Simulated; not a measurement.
# Starting-point dependence of the GW gap of BiOBr (P4/nmm)

One-shot GW is not self-consistent; how far does the start matter for BiOBr (P4/nmm)?

Program: an electronic-structure code. Level of theory: G0W0 on several functionals, plane waves, PAW. Results are calculated unless marked as measured.

The database entry behind the starting cell differs from later determinations by our own check (0.1 to 0.3 % short, probably kX units), so it need not match the best structure at ambient conditions.

In doubt: masses and optical values from hybrid runs of this build are listed as unsure (step 4), which bears on the screening that GW takes from such a start.

## (1) The starting structure

The structure is tetragonal, space group P4/nmm (No. 129). Conventional cell: a = 3.916 Å, b = 3.916 Å, c = 8.077 Å, α = 90.00°, β = 90.00°, γ = 90.00°. Nearest to Bi lie 4 O at 2.32 Å and 4 Br at 3.18 Å. Br has 4 Bi at 3.18 Å nearest. Nearest to O lie 4 Bi at 2.32 Å. Farther neighbours and most contacts between anions are not listed.

The cell and positions come from the Crystallography Open Database and are kept as given unless a step says otherwise. Spin-orbit coupling is left out unless a step names it. The default PAW set here is soft_2. Its files were made with PBE.

## (2) G0W0 on PBE

G0W0 replaces the xc potential by the self-energy, built once from these orbitals. Only a window of levels is corrected, while the sums run over the empty bands that the input names.

This step: G0W0 on PBE, plane waves, PAW.

Contents of input.yaml:

```yaml
crystal:
  lattice:
    - [3.916, 0.0, 0.0]
    - [0.0, 3.916, 0.0]
    - [0.0, 0.0, 8.077]
  atoms:
    - { symbol: Bi, position: [0.0, 0.5, 0.154] }
    - { symbol: Bi, position: [0.5, 0.0, 0.846] }
    - { symbol: Br, position: [0.0, 0.5, 0.653] }
    - { symbol: Br, position: [0.5, 0.0, 0.347] }
    - { symbol: O, position: [0.0, 0.0, 0.0] }
    - { symbol: O, position: [0.5, 0.5, 0.0] }
kpoints:
  mp_grid: { grid: [4, 4, 2] }
hamiltonian:
  xc: pbe
scf:
  occupations: { method: fixed }
gw:
  n_empty_bands: 795
  ecut_chi: 200.0
  qp_bands: [v2, c2]
  qp_kpoints: band_edges
  screening: { model: contour_deformation }
```

Started as:

```console
$ dft run input.yaml --threads 3 --pin off --max-ram 64512MiB --backend cuda --events-out ev --progress --plain --runs-dir out --devices 1 --max-vram 24GiB  # rebuilt from the run's record
```

Numbers of over 12 decimals in the logs are rounded to 6 here.

Output:

```text
GPUs: using 1 of 1 available (devices: 1).
Engine: dft, x86_64-unknown-linux-gnu
Pseudopotentials: kind: paw
Pseudopotential: Bi, paw, valence charge 15, recommended cutoff 420 eV (normal), Bi.paw
Pseudopotential: Br, paw, valence charge 7, recommended cutoff 420 eV (normal), Br.paw
Pseudopotential: O, paw, valence charge 6, recommended cutoff 420 eV (normal), O.paw
Functional definition: PBE
  parameter kappa = 0.804
  parameter beta = 0.066725
  exchange = pbe_x(kappa = kappa, mu = beta*pi^2/3)
  correlation = pbe_c(beta = beta)
device memory: the entry about to start is reckoned to put 1.5 GiB on a device that reports 69.3 GiB free (of which the cap on the GPU budget leaves the run 24.0 GiB)
GPU FFT provider: cuFFT
GPU libraries: cuBLAS 13.8.1, cuFFT 12.4.0, cuSOLVER 12.3.2
Crystal: 6 atoms, lattice volume = 123.861 Å³
Basis set: ecut = 420 eV, 2419 PW (Γ)
Bands: 34, of which v1, the nominal top of the filled ones, is band 28 counted from 1 (27 counted from 0)
Symmetry: 16 space group operations
Space group: P4/nmm (ITA 129), of the structure as read, at distance tolerance 5.0e-5 Å
k-points: 12 of 32
Non-local potential: Bi, projectors of the file, l = 0: 2, l = 1: 2, l = 2: 2, l = 3: 2
Non-local potential: Br, projectors of the file, l = 0: 2, l = 1: 2, l = 2: 2
Non-local potential: O, projectors of the file, l = 0: 2, l = 1: 2, l = 2: 1
PAW form: soft (Blöchl's): semilocal exchange-correlation on the pseudo side does not see the compensation charge
PAW one-centre angular grid: Bi, 590 points (default); XC on 64 Gauss nodes
PAW one-centre angular grid: Br, 110 points (default); XC on 64 Gauss nodes
PAW one-centre angular grid: O, 110 points (default); XC on 64 Gauss nodes
Initial density: superposition of atomic densities (neutral atoms: chi_scale 0, normalization atom), corrected by the library's trained network
Initial wavefunctions: pseudopotential atomic-orbital guess
GPU buffer pool allocated for 39366 grid points (all kernels)
GPU transforms: local potential and band sums: pruned to the plane-wave sphere, on 27×27×54
Functional: x = pbe(κ = 0.804, μ = 0.219515), c = pbe(β = 0.066725)
SCF iter   1: F=—  HF=-31495.994603 eV  |F-HF|=—  |Δ(HF+E_count)|=         —  Δρ=1.38e-3  dr2=2.33e-3  ethr=1.77e-3  ⟨swp⟩=5.1  Hψ=1587  notcnv=0  defer=45
preconditioner: auto → Resta (q_TF=auto, 2.390 Å⁻¹)  ε∞=3.3  [insulator: Δε(μ)=2.281 eV  Ē_g=16.487 eV  n_scr=30 (ndim 8)  ℏωp=25.0 eV  f_vac=0.002  ε∞_Penn≈3.3]
SCF iter   2: F=—  HF=-31495.994125 eV  |F-HF|=—  |Δ(HF+E_count)|=   4.77e-4  Δρ=7.88e-4  dr2=3.09e-4  ethr=4.17e-6  ⟨swp⟩=3.1  Hψ=990  notcnv=0  defer=48
SCF iter   3: F=—  HF=-31495.994487 eV  |F-HF|=—  |Δ(HF+E_count)|=   3.62e-4  Δρ=3.93e-4  dr2=1.07e-4  ethr=5.52e-7  ⟨swp⟩=2.2  Hψ=607  notcnv=0  defer=48
SCF iter   4: F=—  HF=-31495.994695 eV  |F-HF|=—  |Δ(HF+E_count)|=   2.09e-4  Δρ=1.27e-4  dr2=2.07e-5  ethr=1.91e-7  ⟨swp⟩=2.1  Hψ=617  notcnv=0  defer=46
SCF iter   5: F=—  HF=-31495.994698 eV  |F-HF|=—  |Δ(HF+E_count)|=   2.45e-6  Δρ=2.65e-5  dr2=4.88e-7  ethr=3.70e-8  ⟨swp⟩=2.0  Hψ=523  notcnv=0  defer=29
SCF iter   6: F=-31495.994699 eV  HF=-31495.994699 eV  |F-HF|=6.64e-8  |Δ(HF+E_count)|=   1.22e-6  Δρ=6.94e-6  dr2=3.75e-8  ethr=1.79e-10  ⟨swp⟩=10.4  Hψ=1688  notcnv=0
SCF 1 converged in 6 iterations: F = -31495.994699 eV  dr2 = 3.75e-8
  greatest PAW one-centre occupation: 0.991 electrons in one spin orbital (limit 2), on the Bi atom at site 1 (counted from 0), in its partial waves of l = 2
device memory: the entry about to start is reckoned to put 2.1 GiB on a device that reports 69.3 GiB free (of which the cap on the GPU budget leaves the run 24.0 GiB)
NSCF: frozen V_eff on 12 k-points
the band table was solved once the SCF had ended and its energy, with any forces and stress, was formed, with the checks that follow a solve (1651 applications of the Hamiltonian). They found nothing against the state; the energy, forces and stress were not computed again (output.eigenvalues in the input reference)
device memory: the entry about to start is reckoned to put 5.6 GiB on a device that reports 69.3 GiB free (of which the cap on the GPU budget leaves the run 24.0 GiB)
NSCF: frozen V_eff on 12 k-points
G₀W₀ screening: q 1/12
[... further progress lines ...]
SCF converged after 6 iterations
Free energy (F): -31495.994699 eV
Harris-Foulkes:  -31495.994699 eV  (|F-HF|=6.64e-8)
Internal energy: -31495.994699 eV  (E = F + TS)
E sigma→0 (E₀):  -31495.994699 eV
Fermi energy:    7.519382 eV
--- Per-component energies (eV) ---
  E_band       = -223.224860
  E_kinetic    = 1220.681584
  E_local      = -5442.198376  (includes V_loc(G=0)·N_el)
  E_nonlocal   = 1365.872382
  E_hartree    = 1993.795276
  E_xc         = -982.155162
  E_vxc        = -687.464016  (∫ρ·V_xc dr)
  E_paw        = -26135.564452  (= ΣΔE_a)
  E_vpaw       = -667.715026  (= ΣTr[D̂ρ^β])
  E_aug_tail   = 0.004049  (compensation charges beyond the density's cutoff)
  E_ewald      = -3516.430001
  E_smearing   = -0.000000  (= −TS)
  E_closure    = 0.000000  (closes the sum)
  Σ components = -31495.994699   (vs F -31495.994699, Δ=0.00e0)
--- Band table (eV; the first three rows and the last of 12) ---
  k-point 0: bands = [... 24 lower, 6.5582, 6.8282, 6.8282, 6.9323, 10.0035, 10.9283, 12.5982, 12.5982, ... 2 higher]
  k-point 1: bands = [... 24 lower, 6.6770, 7.1288, 7.1288, 7.4441, 9.8091, 10.1767, 12.4295, 12.4295, ... 2 higher]
  k-point 2: bands = [... 24 lower, 6.9746, 7.0943, 7.2669, 7.4665, 11.5706, 11.8394, 11.8690, 12.3638, ... 2 higher]
  k-point 11: bands = [... 24 lower, 6.4786, 6.4786, 6.5887, 6.5887, 11.6553, 11.6553, 12.9814, 12.9814, ... 2 higher]
--- G₀W₀: contour deformation, 7 samples at zero and on the imaginary axis and 1 off it, 32 q-points, 795 empty bands' worth ---
  eigenvalues of the whole cell's RPA ε∞ on this k-mesh (on a slab, of 1 + 4πα/V) = 5.2274, 7.0945, 7.0945; static W/v taken at q = 0 is 0.154288
  bands read: the sum over 823 bands ends inside a degenerate multiplet in 6 slots, whose members it reads at an even weight; the widest, k=4: bands 823 to 824 (counted from 1) at 1/2 each
  gw.qp_kpoints: band_edges: 10 of 12 stored k-points solved, in 1 pass; an edge of the gap read off the rows below is read off those points alone
    valence top: of the k-points left out ik 8 came nearest to being solved in a further pass, in band 28 (counted from 1, as in the quasiparticle table): it holds the edge there only if its correction is more favourable than any solved in that band by at least 0.821 eV; those differ by 0.216 eV
    conduction bottom: of the k-points left out ik 8 came nearest to being solved in a further pass, in band 29 (counted from 1, as in the quasiparticle table): it holds the edge there only if its correction is more favourable than any solved in that band by at least 1.839 eV; those differ by 0.208 eV
    ik  band        ε_KS         Σx   Σc(E_QP)       V_xc       Z   E_QP_lin       E_QP  E_QP is
     0    27      6.8282   -19.6908     2.5855   -16.1170  0.7498     5.8200     5.8399  root
     0    28      6.9323   -18.8098     2.0402   -15.7447  0.7598     5.8866     5.9074  root
     0    29     10.0035   -10.3432    -3.7841   -14.3031  0.8058    10.1797    10.1793  root
     0    30     10.9283   -10.6540    -3.7520   -14.5443  0.7978    11.0667    11.0665  root
     1    27      7.1288   -20.0180     2.5326   -16.4708  0.7525     6.0942     6.1142  root
     1    28      7.4441   -19.8345     2.1078   -16.6814  0.7610     6.3790     6.3988  root
     1    29      9.8091    -9.6542    -3.6146   -13.3801  0.8078     9.9205     9.9203  root
     1    30     10.1767    -9.3847    -3.8897   -13.4163  0.8109    10.3188    10.3185  root
     2    27      7.2669   -20.9677     2.7868   -17.2488  0.7484     6.3186     6.3349  root
     2    28      7.4665   -20.5832     2.2230   -17.4218  0.7583     6.5134     6.5282  root
     2    29     11.5706   -11.4130    -3.8532   -15.5857  0.7866    11.8914    11.8901  root
     2    30     11.8394   -10.5769    -4.0974   -14.9278  0.7901    12.0937    12.0929  root
     3    27      7.1788   -19.9547     2.5104   -16.4163  0.7531     6.1303     6.1507  root
     3    28      7.4006   -21.1429     2.1711   -18.1429  0.7579     6.5610     6.5717  root
     3    29     11.3348   -11.3053    -3.7588   -15.3283  0.7882    11.5998    11.5990  root
     3    30     11.6347   -10.8991    -3.9448   -15.1077  0.7907    11.8993    11.8985  root
     4    27      7.4873   -21.2645     2.2279   -18.1914  0.7576     6.6309     6.6421  root
     4    28      7.4873   -21.2645     2.2279   -18.1914  0.7576     6.6309     6.6421  root
     4    29     11.9849   -11.2751    -3.8429   -15.4209  0.7874    12.2889    12.2878  root
     4    30     11.9849   -11.2751    -3.8429   -15.4209  0.7874    12.2889    12.2878  root
     5    27      7.5194   -21.1523     2.2891   -18.0037  0.7569     6.6482     6.6600  root
     5    28      7.5194   -21.1523     2.2891   -18.0037  0.7569     6.6482     6.6600  root
     5    29     11.8128   -10.8793    -3.8198   -14.9715  0.7918    12.0862    12.0853  root
     5    30     11.8128   -10.8793    -3.8198   -14.9715  0.7918    12.0862    12.0853  root
[...]
9    27      7.1092   -20.0569     2.5178   -16.5524  0.7527     6.1039     6.1225  root
     9    28      7.1092   -20.0569     2.5178   -16.5524  0.7527     6.1039     6.1225  root
     9    29     11.2762   -11.4103    -3.6746   -15.3359  0.7930    11.5277    11.5271  root
     9    30     11.2762   -11.4103    -3.6746   -15.3359  0.7930    11.5277    11.5271  root
    10    27      6.8200   -19.9287     2.7073   -16.1817  0.7471     5.7569     5.7803  root
    10    28      6.8200   -19.9287     2.7073   -16.1817  0.7471     5.7569     5.7803  root
    10    29     10.9841   -10.3286    -3.7430   -14.2541  0.8021    11.1669    11.1666  root
    10    30     10.9841   -10.3286    -3.7430   -14.2541  0.8021    11.1669    11.1666  root
```

The job ended after 20 s (1 × NVIDIA H100 80GB HBM3 (shared by 3 runs) with 3 threads of AMD EPYC 7R13 (Zen 3), shared host; peak memory 2.7 GiB; 39 s of CPU time).

The column dr2 measures how far the density is from self-consistency, as an energy; F and HF (Harris–Foulkes) agree once it is small.

Numbers from this step:

- bands summed: 823
- RPA ε∞ on this mesh (eigenvalues): 5.227, 7.094, 7.094
- plane waves in the screening matrix: 815
- q-points in the mesh: 32
- G0W0 gap on the mesh: 3.260 eV
- k of the valence top: 0, -0.5, -0.5
- k of the conduction bottom: 0, 0, -0.5
- starting gap on the mesh: 2.290 eV
- Z at the valence top: 0.7569
- Z at the conduction bottom: 0.8078
- least direct G0W0 gap on the computed points: 3.522 eV

The gap on the mesh goes from 2.29 eV to 3.26 eV, a correction of +0.97 eV. Between the two edge states, bare exchange in place of the xc potential would open the gap by 6.87 eV, and correlation takes back 5.90 eV.

## (3) G0W0 on r2SCAN

The same correction from a different start measures what one shot leaves open.

This step: G0W0 on r2SCAN, plane waves, PAW.

Changes to input.yaml since step 2:

```diff
@@ -15,3 +15,3 @@
 hamiltonian:
-  xc: pbe
+  xc: r2scan
 scf:
```

Output:

```text
GPUs: using 1 of 1 available (devices: 1).
[...]
GPU FFT provider: cuFFT
GPU libraries: cuBLAS 13.8.1, cuFFT 12.4.0, cuSOLVER 12.3.2
Crystal: 6 atoms, lattice volume = 123.861 Å³
Basis set: ecut = 500 eV, 3133 PW (Γ), exchange–correlation on 120×120×240 points (64 copies of the dense FFT grid, shifted against one another)
Bands: 34, of which v1, the nominal top of the filled ones, is band 28 counted from 1 (27 counted from 0)
[... 1 set-up line as in the run before ...]
[...]
k-points: 12 of 32
[...]
GPU buffer pool allocated for 54000 grid points (all kernels)
[...]
SCF iter   1: F=—  HF=-31547.136034 eV  |F-HF|=—  |Δ(HF+E_count)|=         —  Δρ=6.49e-3  dr2=6.46e-2  dr2_τ=1.23e-1  ethr=1.77e-3  ⟨swp⟩=5.1  Hψ=1514  notcnv=0  defer=46
[...]
SCF iter   7: F=-31547.204791 eV  HF=-31547.204791 eV  |F-HF|=7.20e-9  |Δ(HF+E_count)|=   2.18e-7  Δρ=3.07e-6  dr2=1.11e-8  dr2_τ=5.05e-10  ethr=1.79e-10  ⟨swp⟩=9.5  Hψ=1625  notcnv=0
SCF 1 converged in 7 iterations: F = -31547.204791 eV  dr2 = 1.11e-8
[...]
NSCF: frozen V_eff on 12 k-points
[...]
G₀W₀ screening: q 1/12
[... further progress lines ...]
SCF converged after 7 iterations
Free energy (F): -31547.204791 eV
[...]
Internal energy: -31547.204791 eV  (E = F + TS)
E sigma→0 (E₀):  -31547.204791 eV
Fermi energy:    7.218562 eV
[...]
--- Band table (eV; the first three rows and the last of 12) ---
  k-point 0: bands = [... 24 lower, 6.2044, 6.4901, 6.4901, 6.6576, 10.1277, 11.0135, 12.7454, 12.7454, ... 2 higher]
  k-point 1: bands = [... 24 lower, 6.3147, 6.7856, 6.7856, 7.1404, 9.8964, 10.3339, 12.5780, 12.5780, ... 2 higher]
  k-point 2: bands = [... 24 lower, 6.6367, 6.7895, 6.9259, 7.1579, 11.7194, 11.9612, 12.0202, 12.5012, ... 2 higher]
  k-point 11: bands = [... 24 lower, 6.1337, 6.1337, 6.1680, 6.1680, 11.7855, 11.7855, 13.1559, 13.1559, ... 2 higher]
[...]
0    27      6.4901   -19.6734     2.4300   -16.4814  0.7652     5.7183     5.7281  root
     0    28      6.6576   -19.0089     1.9603   -16.2013  0.7744     5.7987     5.8104  root
     0    29     10.1277   -10.1671    -3.7680   -14.0961  0.8167    10.2889    10.2886  root
     0    30     11.0135   -10.3795    -3.7557   -14.3000  0.8105    11.1785    11.1782  root
     1    27      6.7856   -20.0681     2.4015   -16.9013  0.7673     6.0109     6.0204  root
     1    28      7.1404   -19.9374     2.0131   -17.0968  0.7755     6.3026     6.3130  root
     1    29      9.8964    -9.4813    -3.6151   -13.2269  0.8190    10.0270    10.0269  root
     1    30     10.3339    -9.2756    -3.8608   -13.2322  0.8210    10.4298    10.4297  root
[...]
10    27      6.4677   -19.9884     2.5566   -16.6355  0.7627     5.6602     5.6715  root
    10    28      6.4677   -19.9884     2.5566   -16.6355  0.7627     5.6602     5.6715  root
    10    29     11.1175   -10.1719    -3.7129   -14.0683  0.8137    11.3014    11.3010  root
    10    30     11.1175   -10.1719    -3.7129   -14.0683  0.8137    11.3014    11.3010  root
```

Elapsed: 24 s, on 1 × NVIDIA H100 80GB HBM3 (shared by 3 runs) with 3 threads; peak memory 3 GiB; 42 s of CPU time.

Numbers from this step:

- bands summed: 823
- RPA ε∞ on this mesh (eigenvalues): 4.640, 6.171, 6.171
- plane waves in the screening matrix: 815
- q-points in the mesh: 32
- G0W0 gap on the mesh: 3.460 eV
- k of the valence top: 0, -0.5, -0.5
- k of the conduction bottom: 0, 0, -0.5
- starting gap on the mesh: 2.678 eV
- Z at the valence top: 0.7719
- Z at the conduction bottom: 0.8190
- least direct G0W0 gap on the computed points: 3.714 eV

Against the run with 4×4×2 mesh, 795 empty bands, screening to 200 eV on PBE, the gap moves by +0.20 eV, while the start moved by +0.39 eV.

## (4) G0W0 on HSE06

This step: G0W0 on HSE06, plane waves, PAW.

Changes to input.yaml since step 3:

```diff
@@ -15,3 +15,3 @@
 hamiltonian:
-  xc: r2scan
+  xc: hse06
 scf:
```

Output:

```text
GPUs: using 1 of 1 available (devices: 1).
[...]
davidson cushion auto → on  (no smearing: the cushion is to keep the highest requested band from converging to the state above it; pin scf.eigensolver.cushion to override)
[...]
GPU FFT provider: cuFFT
GPU libraries: cuBLAS 13.8.1, cuFFT 12.4.0, cuSOLVER 12.3.2
Crystal: 6 atoms, lattice volume = 123.861 Å³
Basis set: ecut = 420 eV, 2419 PW (Γ)
[...]
1    29     10.0128    -9.3088    -3.5907   -12.9744  0.8314    10.0877    10.0876  root
     1    30     10.4434    -9.0895    -3.8275   -12.9697  0.8338    10.4962    10.4962  root
[...]
10    27      5.9912   -19.9366     2.3582   -17.0327  0.7800     5.4414     5.4456  root
    10    28      5.9912   -19.9366     2.3582   -17.0327  0.7800     5.4414     5.4456  root
    10    29     11.2365    -9.9808    -3.6726   -13.7701  0.8263    11.3533    11.3532  root
    10    30     11.2365    -9.9808    -3.6726   -13.7701  0.8263    11.3533    11.3532  root
[key lines of the parts left out:]
Free energy (F): -31506.443570 eV
Fermi energy:    6.821188 eV
```

Run time: 81 s. Hardware: 1 × NVIDIA H100 80GB HBM3 (shared by 3 runs) with 3 threads; peak memory 2.9 GiB.

Numbers from this step:

| Item | Value |
| --- | --- |
| bands summed | 823 |
| RPA ε∞ on this mesh (eigenvalues) | 4.289, 5.547, 5.547 |
| plane waves in the screening matrix | 815 |
| G0W0 gap on the mesh | 3.717 eV |
| k of the valence top | 0, -0.5, -0.5 |
| k of the conduction bottom | 0, 0, -0.5 |
| starting gap on the mesh | 3.192 eV |
| least direct G0W0 gap on the computed points | 3.972 eV |

Against the run with 4×4×2 mesh, 795 empty bands, screening to 200 eV on r2SCAN, the gap moves by +0.26 eV, while the start moved by +0.51 eV.

## (5) The starts together

All on the 4×4×2 mesh with 795 empty bands and screening to 200 eV. Times are wall times on 1 × NVIDIA H100 80GB HBM3 (shared by 3 runs) with 3 threads of AMD EPYC 7R13 (Zen 3), shared host, good to a factor of about two.

```csv
start,starting gap (eV),shift (eV),G0W0 gap (eV),RPA ε∞ (harmonic mean),"Z (valence, conduction)",time
PBE,2.29,+0.97,3.26,6.34,"0.76, 0.81",20 s
r2SCAN,2.68,+0.78,3.46,5.56,"0.77, 0.82",24 s
HSE06,3.19,+0.53,3.72,5.05,"0.79, 0.83",81 s
```

How the two edges are built up, in eV (the quasiparticle level is the starting level plus Σx plus Σc less Vxc):

| run | edge | start | Σx | Σc | Vxc | Z | QP |
| --- | --- | --- | --- | --- | --- | --- | --- |
| PBE | valence top | 7.52 | -21.15 | 2.29 | -18.00 | 0.76 | 6.66 |
| PBE | conduction bottom | 9.81 | -9.65 | -3.61 | -13.38 | 0.81 | 9.92 |
| r2SCAN | valence top | 7.22 | -21.18 | 2.15 | -18.38 | 0.77 | 6.57 |
| r2SCAN | conduction bottom | 9.90 | -9.48 | -3.62 | -13.23 | 0.82 | 10.03 |
| HSE06 | valence top | 6.82 | -21.08 | 1.94 | -18.69 | 0.79 | 6.37 |
| HSE06 | conduction bottom | 10.01 | -9.31 | -3.59 | -12.97 | 0.83 | 10.09 |

For a hybrid start, Vxc holds its share of exact exchange.

## (6) What came out

```yaml
g0w0_pbe: 3.26 eV (start 2.29 eV)
g0w0_r2scan: 3.46 eV (start 2.68 eV)
g0w0_hse06: 3.72 eV (start 3.19 eV)
known_limits: not at the basis limit; no spin-orbit coupling; coarse k mesh
```

**Reading.** The starting gaps span 0.90 eV and the G0W0 gaps 0.46 eV. Between PBE and HSE06, 0.46 eV of the 0.90 eV survives, 51 %. HSE06 screens less than PBE (ε∞ 5.05 against 6.34). Of the 0.46 eV by which its G0W0 gap is higher, the correlation part gives +0.37 eV, and exchange with the one-particle terms, which follow the orbitals, +0.08 eV. The smallest correction, +0.53 eV, is on HSE06, the start nearest to reproducing itself. Bands and cutoff are finite, so the gap is not at the basis limit. The miss can reach some tenths of an eV and take either sign; the mesh is an error of its own. The 4×4×2 mesh is coarse for this cell (its supercell is 16 Å along the shortest edge). The RPA ε∞ on it, from the PBE start, is 5.23 and 7.09; such meshes misread the long-range screening, most where the gap is narrow. Where an edge is built on 6p states of lead, bismuth or thallium, scalar-relativistic gaps usually stand too wide, by a few tenths to over one eV. The many-body steps are scalar-relativistic: spin-orbit coupling is not in them.

[Paths, hosts, dates, memory and timing lines, banners, echoed tables and standing remarks are left out of the program output.]

[Logs are printed without paths, hosts, clocks, repeated set-up lines and the standing remarks that a program may print on its own settings, such as how far it seeks lower states.]

[Runs of the session that timed out or met a known fault of the program may be left out.]

[Cells called generated may have been cut or substituted from an entry of the Crystallography Open Database or the Materials Project.]

[Hosts, paths, dates, database ids (printed as entryN), source tags and the programs' standing remarks are cut or masked in the printed files.]
